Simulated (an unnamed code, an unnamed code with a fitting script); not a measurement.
An input for the unnamed code (AlN (P6_3mc)):

```yaml
crystal:
  lattice:
    - [3.1045970291, 0.0, 0.0]
    - [-1.5522985145, 2.6886598957, 0.0]
    - [0.0, 0.0, 4.9736518311]
  atoms:
    - { symbol: Al, position: [0.3333333333, 0.6666666667, -0.0008480392] }
    - { symbol: Al, position: [0.6666666667, 0.3333333333, 0.4991519608] }
    - { symbol: "N", position: [0.3333333333, 0.6666666667, 0.3808480392] }
    - { symbol: "N", position: [0.6666666667, 0.3333333333, 0.8808480392] }
kpoints:
  mp_grid: { grid: [6, 6, 4] }
hamiltonian:
  xc: lda
  pseudopotentials: { kind: paw, source: dft, frozen_core: stored }
scf:
  occupations: { method: fixed }
  lower_state_search: "off"
  convergence: { dr2_threshold: 1.0e-09 }
output:
  embedding: [{ level: hf }]
basis:
  ecutwfc: 1000
```

The database entry behind the starting cell differs from later determinations by our own check (inner coordinate u about 0.002 short), so it need not match the best structure at ambient conditions.

```sh
dft run input.yaml --threads 8 --pin off --max-ram 18432MiB --backend cpu --events-out ev --progress --plain --runs-dir out
```

Question: How long will it take on 8 threads of Arm Neoverse V2, shared host, and how much memory?

It took 1.7 min; on shared hardware allow 51 s to 3.4 min. Peak host memory was 0.66 GiB.

[Paths, hosts, dates, memory and timing lines, banners, echoed tables and standing remarks are left out of the program output.]

[Logs are printed without paths, hosts, clocks, repeated set-up lines and the standing remarks that a program may print on its own settings, such as how far it seeks lower states.]

[Runs of the session that timed out or met a known fault of the program may be left out.]

[Hosts, paths, dates, database ids (printed as entryN), source tags and the programs' standing remarks are cut or masked in the printed files.]
